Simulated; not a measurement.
Entries from a set of simulations; values are calculated unless marked as measured.

**AlP (F-43m): phonons and vibrational spectra**

It takes space group F-43m (No. 216, cubic). The conventional cell has a = 5.507 Å, b = 5.507 Å, c = 5.507 Å, α = 90.00°, β = 90.00°, γ = 90.00°. Nearest to Al lie 4 P at 2.38 Å. P has 4 Al at 2.38 Å nearest. Farther neighbours are not listed.

- method: DFT PBE, scalar-relativistic, plane waves, PAW; PAW set soft_1
- program: unnamed code
- settings of one run: cutoff 420 eV, 12×12×12 k-mesh, 4×4×4 q-mesh, fixed occupations, PAW set soft 1
- cost: 7 runs, 1.9 min in all on 4 threads of Arm Neoverse V2, shared host (the runs of this entry)
- notes: The database entry behind the starting cell differs from later determinations by our own check (0.1 to 0.3 % short, probably kX units). The program’s warnings: phonon interpolation lacks quadrupole term. The program warns that the interpolation holds no quadrupole term, so branches close to Γ can be off in this crystal. With the macroscopic field of the longitudinal modes the top of the zone-centre spectrum lies at 482 cm⁻¹, against 426 cm⁻¹ without it. These are harmonic frequencies at zero temperature: anharmonic shifts, linewidths and thermal expansion are left out.
- space group after relaxation (within 0.01 Å): F-43m
- volume per atom: 20.9 Å³
- gap on the k-mesh: 1.63 eV
- highest optical mode at the zone centre (no LO-TO term): 426 cm⁻¹
- top of the zone-centre spectrum with the field: 482 cm⁻¹
- lowest optical zone-centre mode: 426 cm⁻¹
- mean high-frequency dielectric constant: 8.12
- mean static dielectric constant: 10.4
- largest Born charge (third of the trace): 2.24 e
- lowest mode on the q mesh (acoustic modes at Γ apart): 86.2 cm⁻¹
- highest frequency on the path or at a solved wavevector: 482 cm⁻¹
- zero-point energy per atom: 55.1 meV
- heat capacity at 300 K: 20.7 J/(mol atoms K)
- vibrational entropy at 300 K: 21.3 J/(mol atoms K)
- Debye temperature (second moment): 597 K
- imaginary modes on the 4×4×4 q mesh: none

The structure is a minimum as far as tested: no mode is imaginary at the 8 irreducible wavevectors of the 4×4×4 mesh, and the softest away from the acoustic zeros lies at 86 cm⁻¹. Without the field, the optical modes at Γ form one degenerate level at 426 cm⁻¹.

[Hosts, paths, dates, database ids (printed as entryN), source tags and the programs' standing remarks are cut or masked in the printed files.]
